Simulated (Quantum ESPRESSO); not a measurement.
Records of electronic-structure calculations.

```json
{"subject": "SiC (Moissanite): zone-centre phonons", "lattice_ang": [[3.054, 0.0, 0.0], [-1.527, 2.6449, 0.0], [0.0, 0.0, 5.0122]], "atoms": [["Si", 0.3333, 0.6667, 0.0046], ["Si", 0.6667, 0.3333, 0.5046], ["C", 0.3333, 0.6667, 0.3804], ["C", 0.6667, 0.3333, 0.8804]], "method": "DFT LDA, scalar-relativistic, plane waves, PseudoDojo norm-conserving pseudopotentials", "program": "Quantum ESPRESSO 7.5", "settings_of_one_run": "cutoff 82 Ry, 9×9×6 k-mesh, fixed occupations, response threshold 1.00e-18, field response on, q point (0, 0, 0)", "notes": "Left out of this account: PBE with PseudoDojo NC, since it is gradient-corrected and no frozen-mode check or second program bears its response out. What is said of the levels holds for those shown. These are harmonic frequencies at zero temperature: anharmonic shifts and linewidths and thermal expansion are left out.", "results": {"space_group_after_relaxation": "P6_3mc", "volume_per_atom": "10.1 Å³", "gap_on_the_k_mesh": "2.14 eV", "highest_optical_zone_centre_mode_no_lo_to_term": "843.2 cm⁻¹", "lowest_optical_zone_centre_mode": "259.0 cm⁻¹", "highest_mode_moved_by_the_lo_to_term": "972.4 cm⁻¹", "mean_high_frequency_dielectric_constant": "6.99", "largest_born_charge_in_size_third_of_the_trace": "2.76 e", "mean_static_dielectric_constant": "10.5", "imaginary_optical_modes_at_the_zone_centre_no_q_mesh_in_this_session": "none"}}
```

Wall times in the study that this comes from, which may hold more runs than are used here (LDA, SiC, 4 atoms), on shared hosts:

| program | run | k-mesh | cutoff | hardware | runs | wall time |
| --- | --- | --- | --- | --- | --- | --- |
| Quantum ESPRESSO's pw.x | SCF | 6×6×4 | 82 Ry | 4 MPI ranks of Intel Xeon Platinum 8488C (Sapphire Rapids) | 1 | 4.7 s |
| Quantum ESPRESSO's pw.x | cell relaxation | 9×9×6 | 98 Ry | 4 MPI ranks of Intel Xeon Platinum 8488C (Sapphire Rapids) | 1 | 47 s |
| Quantum ESPRESSO's pw.x | SCF | 9×9×6 | 82 Ry | 4 MPI ranks of Intel Xeon Platinum 8488C (Sapphire Rapids) | 1 | 12 s |
| Quantum ESPRESSO's ph.x | phonons by linear response | 9×9×6 | 82 Ry | 4 MPI ranks of Intel Xeon Platinum 8488C (Sapphire Rapids) | 1 | 2.6 min |
| Quantum ESPRESSO's dynmat.x | zone-centre modes, IR and Raman | 9×9×6 | 82 Ry | 1 thread of Intel Xeon Platinum 8488C (Sapphire Rapids) | 4 | 0.61 to 0.62 s each |

Each time is that of one step. Some steps read the files of earlier runs, which need not all be listed here.

[Host names and launcher messages were left out of these logs when they were recorded.]

[Logs are printed without paths, hosts, clocks, repeated set-up lines and the standing remarks that a program may print on its own settings, such as how far it seeks lower states.]

[Hosts, paths, dates, database ids (printed as entryN), source tags and the programs' standing remarks are cut or masked in the printed files.]
